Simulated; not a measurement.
# Where V_H-Cd_Ba puts its levels in the gap of BaH2 (Pnma)

Aim: at which Fermi levels does V_H-Cd_Ba in BaH2 (Pnma) change its charge? The model is a cell of 72 host atoms with 1 site emptied and Cd put on another atom's site.

Program: an electronic-structure code. Level of theory: place-levels on LDA runs: charge-transition levels and formation energies with image-charge correction and potential alignment at the atomic sites. Results are calculated unless marked as measured.

### Step 1. The starting structure

The cell holds 71 atoms: 23 Ba, 47 H and 1 Cd. Its edges and angles: a = 13.063 Å, b = 12.220 Å, c = 7.639 Å, α = 90.0°, β = 90.0°, γ = 90.0°. It derives from BaH2 (space group Pnma). Nearest the centre at fractional (0.399, 0.583, 0.729): Cd16 at 1.27 Å, H54 at 2.61 Å, H66 at 2.61 Å, H17 at 2.71 Å, H28 at 2.71 Å, Ba49 at 3.03 Å, H21 at 3.29 Å, Ba13 at 3.31 Å.

Coordinates:

```xyz
71
Lattice="13.0631 0.0000 0.0000 0.0000 12.2200 0.0000 0.0000 0.0000 7.6391" Properties=species:S:1:pos:R:3 pbc="T T T"
Ba    4.9622    1.0183    2.9680
Ba    1.5694    3.0550    4.6712
Ba    1.6964    1.0183    0.8516
Ba    4.8352    3.0550    6.7875
H     3.4451    1.0183    5.2693
H     3.0864    3.0550    2.3699
H     0.1793    1.0183    6.1895
H     6.3522    3.0550    1.4497
H     2.2863    3.0550    7.0909
H     4.2453    1.0183    0.5483
H     5.5521    3.0550    4.3678
H     0.9795    1.0183    3.2713
Ba    4.9622    5.0916    2.9680
Ba    1.5694    7.1283    4.6712
Ba    1.6964    5.0916    0.8516
Cd    4.8352    7.1283    6.7875
H     3.4451    5.0916    5.2693
H     3.0864    7.1283    2.3699
H     0.1793    5.0916    6.1895
H     6.3522    7.1283    1.4497
H     2.2863    7.1283    7.0909
H     4.2453    5.0916    0.5483
H     0.9795    5.0916    3.2713
Ba    4.9622    9.1650    2.9680
Ba    1.5694   11.2016    4.6712
Ba    1.6964    9.1650    0.8516
Ba    4.8352   11.2016    6.7875
H     3.4451    9.1650    5.2693
H     3.0864   11.2016    2.3699
H     0.1793    9.1650    6.1895
H     6.3522   11.2016    1.4497
H     2.2863   11.2016    7.0909
H     4.2453    9.1650    0.5483
H     5.5521   11.2016    4.3678
H     0.9795    9.1650    3.2713
Ba   11.4937    1.0183    2.9680
Ba    8.1009    3.0550    4.6712
Ba    8.2280    1.0183    0.8516
Ba   11.3667    3.0550    6.7875
H     9.9767    1.0183    5.2693
H     9.6180    3.0550    2.3699
H     6.7109    1.0183    6.1895
H    12.8838    3.0550    1.4497
H     8.8179    3.0550    7.0909
H    10.7768    1.0183    0.5483
H    12.0836    3.0550    4.3678
H     7.5111    1.0183    3.2713
Ba   11.4937    5.0916    2.9680
Ba    8.1009    7.1283    4.6712
Ba    8.2280    5.0916    0.8516
Ba   11.3667    7.1283    6.7875
H     9.9767    5.0916    5.2693
H     9.6180    7.1283    2.3699
H     6.7109    5.0916    6.1895
H    12.8838    7.1283    1.4497
H     8.8179    7.1283    7.0909
H    10.7768    5.0916    0.5483
H    12.0836    7.1283    4.3678
H     7.5111    5.0916    3.2713
Ba   11.4937    9.1650    2.9680
Ba    8.1009   11.2016    4.6712
Ba    8.2280    9.1650    0.8516
Ba   11.3667   11.2016    6.7875
H     9.9767    9.1650    5.2693
H     9.6180   11.2016    2.3699
H     6.7109    9.1650    6.1895
H    12.8838   11.2016    1.4497
H     8.8179   11.2016    7.0909
H    10.7768    9.1650    0.5483
H    12.0836   11.2016    4.3678
H     7.5111    9.1650    3.2713
```

Screening for the image-charge correction: ε∞ = (4.77, 4.66, 4.90), ε0 = (10.00, 9.78, 11.08), computed on the host (DFPT, LDA).

The cell's shortest repeat is 7.6 Å.

### Step 2. What was run first

Levels follow from differences of total energies between charge states, each relaxed by itself.

The atoms start from small random displacements, which break the site symmetry. Forces are taken at one point at (¼, ¼, ¼). The cell holds 1 electron more than the neutral one, with a uniform background that keeps it neutral on the whole.

One of the inputs; charge, spin and start change from state to state.

qm1.relax/input.yaml reads:

```yaml
crystal:
  lattice:
    - [6.53156122, 0.0, 0.0]
    - [0.0, 4.07331754, 0.0]
    - [0.0, 0.0, 7.63914469]
  atoms:
    - { symbol: Ba, position: [0.75972341, 0.25, 0.3885189] }
    - { symbol: Ba, position: [0.24027659, 0.75, 0.6114811] }
    - { symbol: Ba, position: [0.25972341, 0.25, 0.1114811] }
    - { symbol: Ba, position: [0.74027659, 0.75, 0.8885189] }
    - { symbol: H, position: [0.52745649, 0.25, 0.68977124] }
    - { symbol: H, position: [0.47254351, 0.75, 0.31022876] }
    - { symbol: H, position: [0.02745649, 0.25, 0.81022876] }
    - { symbol: H, position: [0.97254351, 0.75, 0.18977124] }
    - { symbol: H, position: [0.35003721, 0.75, 0.92822954] }
    - { symbol: H, position: [0.64996279, 0.25, 0.07177046] }
    - { symbol: H, position: [0.85003721, 0.75, 0.57177046] }
    - { symbol: H, position: [0.14996279, 0.25, 0.42822954] }
  supercell: [2, 3, 1]
  defects: [{ vacancy: 22 }, { substitution: { at: 15, symbol: Cd } }]
total_charge: -1
basis:
  ecutwfc: 420
  xc_grid: 2
hamiltonian:
  xc: lda
kpoints:
  mp_grid: { grid: [1, 1, 1], shift: [0.25, 0.25, 0.25] }
scf:
  occupations: { method: fixed }
  max_iter: 60
output:
  forces: true
  charged_corrections:
    epsilon: [4.77, 4.66, 4.9]
    static_epsilon: [10.0, 9.78, 11.08]
    defect_position: [0.398599, 0.583333, 0.729342]
relax:
  f_tol: 0.02
  max_steps: 80
  random_displacement: { seed: 5477 }
checkpoint:
  write: "../qm1.relax.run"
  compress: false
  write_wavefunctions: true
  write_every: 100000
```

The run is started by

```bash
$ dft run input.yaml --threads 4 --pin off --max-ram 6594MiB --backend cpu --events-out ev --progress --plain --runs-dir out
```

The run of this state that the levels use, under LDA:

qm1.point/input.yaml reads:

```yaml
crystal:
  checkpoint: "../qm1.relax.run"
  host: checkpoint
total_charge: -1
basis:
  ecutwfc: 420
  xc_grid: 2
hamiltonian:
  xc: lda
kpoints:
  mp_grid: { grid: [1, 1, 1], shift: [0.25, 0.25, 0.25] }
scf:
  occupations: { method: fixed }
  max_iter: 60
output:
  forces: true
  eigenvalues: true
  charged_corrections:
    epsilon: [4.77, 4.66, 4.9]
    static_epsilon: [10.0, 9.78, 11.08]
    defect_position: [0.398599, 0.583333, 0.729342]
  eigenstates: { localisation: true }
  populations: true
  band_densities: [{ bands: [v1, v1] }, { bands: [c1, c1] }]
  write_density: true
  write_potential: true
  volumetric_format: npy
checkpoint:
  write: "../qm1.point.run"
  compress: false
  write_wavefunctions: false
  write_every: 100000
```

Relaxations under LDA at one point at (¼, ¼, ¼); times on 4 threads of AMD EPYC 9R45, shared host:

```csv
charge,moment (μB),occupations,outcome,steps,largest displacement against the far atoms (Å),time
−1,0,fixed,converged,9,0.89,31 s
−1,2,fixed,converged,11,0.87,72 s
0,1,fixed,converged,10,0.86,65 s
+1,0,fixed,converged,11,1.44,31 s
+1,2,fixed,converged,16,1.01,1.9 min
+2,1,fixed,converged,19,1.37,2.2 min
```

Single points under LDA at one point at (¼, ¼, ¼); times on 4 threads of AMD EPYC 9R45, shared host:

```csv
charge,moment (μB),occupations,outcome,time
−1,0,fixed,converged,7.5 s
−1,2,fixed,converged,23 s
0,1,fixed,converged,21 s
+1,0,fixed,converged,6.6 s
+1,2,fixed,converged,22 s
+2,1,fixed,converged,22 s
```

Distances (Å) from the ideal centre to the nearest atoms after relaxation with LDA:

```csv
charge,moment (μB),1.,2.,3.,4.,5.,6.
−1,0,Cd 1.22,Ba 2.82,H 2.92,H 2.97,H 3.02,H 3.05
−1,2,Cd 2.09,H 2.83,H 2.83,Ba 2.87,H 2.95,H 2.99
0,1,Cd 1.74,H 2.76,H 2.76,Ba 2.91,H 2.93,H 2.94
+1,0,H 1.34,Cd 2.09,H 2.79,H 2.84,H 2.87,Ba 2.99
+1,2,Cd 2.23,H 2.68,H 2.71,H 2.82,Ba 2.93,H 2.99
+2,1,H 1.51,Cd 2.15,H 2.60,H 2.64,H 2.90,Ba 3.02
```

### Step 3. Levels against the band edges, LDA

A charged cell interacts with its images and the background, and its potential has another zero than the host's. place-levels removes the first by a point-charge model, screened by the static dielectric constant since the ions have relaxed around the charge, and the second by comparing potentials at atoms far from the defect.

The host is a run of the defect-free crystal in the same cutoffs, grids and k-points, so that basis and sampling errors cancel in part in the differences. The host is run in a cell of 12 atoms on a matching mesh. Its band edges are searched through the zone by a band path, so the gap is smaller than, or equal to, that on the mesh. Chemical potentials are energies per atom of H (H2 molecule), Ba (bcc) and Cd (hcp), run with the same functional and cutoff.

levels.point.yaml reads:

```yaml
host:
  run: host.point.run
states: [qm1.point.run, qm1_M2.point.run, q0_M1.point.run, qp1.point.run, qp1_M2.point.run, qp2_M1.point.run]
geometry_from:
  qm1.point.run: qm1.relax.run
  qm1_M2.point.run: qm1_M2.relax.run
  q0_M1.point.run: q0_M1.relax.run
  qp1.point.run: qp1.relax.run
  qp1_M2.point.run: qp1_M2.relax.run
  qp2_M1.point.run: qp2_M1.relax.run
  host.point.run: host.relax.run
chemical_potentials:
  H:
    energy: -15.478237
    dataset: "<sha256 of the dataset>"
  Ba:
    energy: -5779.583074
    dataset: <sha256 of the dataset>
  Cd:
    energy: -8117.890666
    dataset: <sha256 of the dataset>
```

The run is started by

```bash
$ dft place-levels levels.point.yaml -- --threads 4 --pin off --max-ram 6594MiB
```

Numbers of over 12 decimals in the logs are rounded to 6 here.

The log of the run:

```text
[... repeated set-up lines and file paths are left out, and long positions are rounded to six places ...]
(+2/+1) 0.119 eV beneath the valence edge (-0.372 eV without the band-filling correction), in the valence band
(+1/0) 2.107 eV above the valence edge, 0.217 eV under the conduction edge; not on the lower envelope
(0/-1) 1.651 eV above the valence edge, 0.674 eV under the conduction edge; not on the lower envelope
(+1/-1) 1.879 eV above the valence edge, 0.446 eV under the conduction edge: charges between them are lowest nowhere
formation energy of charge +2: +1.697 eV with the Fermi level at the valence edge
formation energy of charge +1: +1.579 eV with the Fermi level at the valence edge
formation energy of charge 0: +3.686 eV with the Fermi level at the valence edge
formation energy of charge -1: +5.337 eV with the Fermi level at the valence edge
  edges by lda, gap 2.325 eV; the host is sampled to repeats of 14.41 Å
  the defect's cells are sampled to repeats of 14.41 Å, like sampling
  charge +2: -141831.8045 eV with its correction of +0.063 eV, at epsilon [10, 9.78, 11.08], aligned at sites: -0.2983 eV, mean over 58 atomic sites at or beyond 3.82 Å from the defect at [0.3986, 0.5833, 0.7293], with -0.126337 for the charge's moments and [...]
  charge +1: -141826.6353 eV with its correction of -0.070 eV, at epsilon [10, 9.78, 11.08], aligned at sites: -0.2346 eV, mean over 58 atomic sites at or beyond 3.82 Å from the defect at [0.3986, 0.5833, 0.7293], with -0.110263 for the charge's moments and [...]
  charge 0: +0.000 eV for its dipole among its images, +0.394 omitted
  charge -1: -141811.7957 eV with its correction of +0.361 eV, at epsilon [10, 9.78, 11.08], aligned at sites: -0.1964 eV, mean over 58 atomic sites at or beyond 3.82 Å from the defect at [0.3986, 0.5833, 0.7293], with -0.105066 for the charge's moments and [...]
  charge +1: states[4] (qp1_M2.point.run) stands 2.260 eV higher, with a moment of 2.00 μB against 0.00
  charge -1: states[1] (qm1_M2.point.run) stands 1.064 eV higher, with a moment of 2.00 μB against 0.00
  of states[5] (qp2_M1.point.run): how wide its charge is, is not read beside other atoms or cores, and a band state would take no correction. [...]
  of states[3] (qp1.point.run): how wide its charge is, is not read beside other atoms or cores, and a band state would take no correction. [...]
  of states[2] (q0_M1.point.run): the far atoms show a dipole or second moment of the defect's charge, for which the correction takes or leaves out 0.394 eV: further moments aren't read, and the relaxed atoms' own pattern can pass for one, so compare a larger [...]
  of states[0] (qm1.point.run): how wide its charge is, is not read beside other atoms or cores, and a band state would take no correction. [...]
  of states[4] (qp1_M2.point.run): how wide its charge is, is not read beside other atoms or cores, and a band state would take no correction. [...]
  of states[1] (qm1_M2.point.run): how wide its charge is, is not read beside other atoms or cores, and a band state would take no correction. [...]
```

Wall time 0.24 s (4 threads of AMD EPYC 9R45, shared host).

Levels between the charges placed, in eV above the valence top:

```csv
,gap (eV),(+2/+1),(+1/0),(0/−1)
LDA,2.32,-0.12,2.11,1.65
```

Corrections by state:

```csv
charge,moment (μB),image terms and alignment (eV),band filling (eV),ε used,"over the lowest of its charge, as the program ranks them, band filling apart (eV)"
+2,1.0,0.063,-0.253,"principal values (9.78, 10.00, 11.08)",0.000
+1,0.0,-0.070,-,"principal values (9.78, 10.00, 11.08)",0.000
0,1.0,0.000,-,-,0.000
−1,0.0,0.361,-,"principal values (9.78, 10.00, 11.08)",0.000
+1,2.0,-0.140,-,"principal values (9.78, 10.00, 11.08)",2.260
−1,2.0,0.365,-,"principal values (9.78, 10.00, 11.08)",1.064
```

From the program's caveats on the states, each cut to its opening words:

- charge +2 (1 μB), +1, −1, +1 (2 μB), −1 (2 μB): how wide its charge is, is not read beside other atoms or cores, and a band state would take no correction
- charge +2 (1 μB): a band-filling correction moves a carrier to the host's band edge, which changes its energy by -0.253 eV
- charge +2 (1 μB): its alignment with the host at atomic sites is doubtful: a part of the defect, H at [0.4250, 0.5833, 0.5718], stands 3.39 Å off another part, at or past 3.26 Å [...]
- charge +2 (1 μB): the far atoms show a dipole or second moment of the defect's charge, for which the correction takes or leaves out 0.349 eV: further moments aren't read, and [...]
- charge +1, −1 (2 μB): its alignment with the host at atomic sites is doubtful: a part of the defect, H at [0.4250, 0.5833, 0.5718], stands 3.34 Å off another part, at or past 3.26 Å [...]
- charge +1: the far atoms show a dipole or second moment of the defect's charge, for which the correction takes or leaves out 0.183 eV: further moments aren't read, and [...]
- charge +1: its displacements don't fall off away from the defect: farther atoms stand 0.098 Å off the host's places
- charge 0 (1 μB): the far atoms show a dipole or second moment of the defect's charge, for which the correction takes or leaves out 0.394 eV: further moments aren't read, and [...]
- charge −1: the far atoms show a dipole or second moment of the defect's charge, for which the correction takes or leaves out 0.315 eV: further moments aren't read, and [...]
- charge −1: its displacements don't fall off away from the defect: farther atoms stand 0.072 Å off the host's places
- charge +1 (2 μB): its alignment with the host at atomic sites is doubtful: a part of the defect, H at [0.4250, 0.5833, 0.5718], stands 3.48 Å off another part, at or past 3.26 Å [...]
- charge +1 (2 μB): the far atoms show a dipole or second moment of the defect's charge, for which the correction takes or leaves out 0.194 eV: further moments aren't read, and [...]
- charge +1 (2 μB): its displacements don't fall off away from the defect: farther atoms stand 0.094 Å off the host's places
- charge +1 (2 μB): its moments are held at its close (magnetization.spin_locking), by a field of 0.822 eV a Bohr magneton, and its energy and levels are of the state that this [...]

The host's formation energy from the elements is -0.651 eV per atom; it sets how far the chemical potentials can move.

Limit set by the element alone; other compounds of these elements are not counted. Chemical potentials from the elements' reference states: Ba 0.00 eV, H -0.98 eV, Cd 0.00 eV. Formation energies (Ba-rich), with the Fermi level at the valence top and at the conduction bottom (gap 2.32 eV):

```csv
charge,at valence top (eV),at conduction bottom (eV),correction included (eV)
+2,0.72,5.37,-0.19
+1,0.60,2.93,-0.07
0,2.71,2.71,0.00
−1,4.36,2.04,0.36
```

Fermi level (eV), lowest formation energy (eV) and a bar from the least value:
```
     0.00       0.60 
     0.21       0.81 ###
     0.42       1.02 #######
     0.63       1.24 ##########
     0.84       1.45 ##############
     1.06       1.66 #################
     1.27       1.87 #####################
     1.48       2.08 ########################
     1.69       2.29 ###########################
     1.90       2.46 ##############################
     2.11       2.25 ###########################
     2.32       2.04 #######################
```

Limit set by the element alone; other compounds of these elements are not counted. Chemical potentials from the elements' reference states: H 0.00 eV, Ba -1.95 eV, Cd 0.00 eV. Formation energies (H-rich), with the Fermi level at the valence top and at the conduction bottom (gap 2.32 eV):

```csv
charge,at valence top (eV),at conduction bottom (eV),correction included (eV)
+2,-0.26,4.39,-0.19
+1,-0.38,1.95,-0.07
0,1.73,1.73,0.00
−1,3.38,1.06,0.36
```

| Fermi level (eV) | lowest formation energy (eV) |
| --- | --- |
| 0.00 | -0.38 |
| 0.21 | -0.16 |
| 0.42 | 0.05 |
| 0.63 | 0.26 |
| 0.84 | 0.47 |
| 1.06 | 0.68 |
| 1.27 | 0.89 |
| 1.48 | 1.10 |
| 1.69 | 1.32 |
| 1.90 | 1.48 |
| 2.11 | 1.27 |
| 2.32 | 1.06 |

### Step 4. A changed set-up

The levels are placed again with one choice changed, to see how much they rest on it.

levels.try0.yaml is levels.point.yaml with these lines changed:

```diff
+epsilon: [4.77, 4.66, 4.9]
+static_epsilon: [4.77, 4.66, 4.9]
```

The run is started by

```bash
$ dft place-levels levels.try0.yaml -- --threads 4 --pin off --max-ram 6594MiB
```

The log of the run:

```text
[...]
formation energy of charge +2: +1.851 eV with the Fermi level at the valence edge
formation energy of charge +1: +1.733 eV with the Fermi level at the valence edge
formation energy of charge 0: +3.686 eV with the Fermi level at the valence edge
formation energy of charge -1: +5.457 eV with the Fermi level at the valence edge
  edges by lda, gap 2.325 eV; the host is sampled to repeats of 14.41 Å
[... the lines on each state left out ...]
```

Wall time 0.2 s (4 threads of AMD EPYC 9R45 (Zen 5), shared host).

The change: the electronic dielectric constant for relaxed ions.

Levels in eV above the valence top; the changed ones are not the defect's:

```csv
,gap (eV),(+2/+1),(+1/0),(0/−1)
changed,2.32,-0.12,1.95,1.77
as set up,2.32,-0.12,2.11,1.65
```

The largest shift is 0.15 eV, band-filling terms included.

### Step 5. Results

| Property | Result |
| --- | --- |
| gap of the host | 2.32 eV (LDA) |
| level (plus 2/plus 1) | 0.12 eV below the valence top (-0.37 eV above the valence top without the band-filling term) |
| level (plus 1/0) | 2.11 eV above the valence top, not a change between lowest states |
| level (0/minus 1) | 1.65 eV above the valence top, not a change between lowest states |
| level (plus 1/minus 1) | 1.88 eV above the valence top |
| lowest of the charges placed, just above the valence top (0.02 eV) | +1 |
| lowest of the charges placed, just below the conduction bottom (0.02 eV) | −1 |
| lowest formation energy at mid-gap of the charges run, Ba-rich | 1.76 eV |
| lowest formation energy at mid-gap of the charges run, H-rich | 0.79 eV |

Of the charges placed (−1, 0, +1 and +2), the lowest changes at 1.88 eV (+1/−1) above the valence top, in a gap of 2.32 eV. (+1/−1) passes over charge 0, which lies 0.23 eV above the two there; a lower structure or spin state of it, if missed, would change that. Charges below −1 were not placed, so these runs say nothing of levels that involve them. States placed: +2 at 1 μB; +1 at 0 μB and 2 μB; 0 at 1 μB; −1 at 0 μB and 2 μB. Other spin states or structures, where not listed, weren't placed. The program finds carriers beyond a band edge of the host and adds a band-filling term at charge +2 (-0.25 eV); steps to such a charge show no bound level, and a defect level inside a band would be read the same way. Cd is taken at its element; compounds, which aren't counted here, bound the chemical potentials and would shift these formation energies. The program doubts the alignment of potentials for at least one state, a sign that the cell is small. What this leaves open: one k-point off the zone centre stands for the whole zone; the images are only 7.6 Å apart; LDA makes the gap too small and tends to spread out bound carriers; spin–orbit coupling, which can matter with heavy atoms, is left out.

[Logs are printed without paths, hosts, clocks, repeated set-up lines and the standing remarks that a program may print on its own settings, such as how far it seeks lower states.]

[Hosts, paths, dates, database ids (printed as entryN), source tags and the programs' standing remarks are cut or masked in the printed files.]

[Where a table of states has a column of steps, it counts the stored structures, which are thinned; the runs took as many ionic steps or more.]

[A defect's name tells the site on which it was built; relaxed atoms can leave that site.]

[For some hosts the program warned that the k-mesh of the response run may be too coarse for force constants and the static dielectric constant; such warnings are not shown here.]
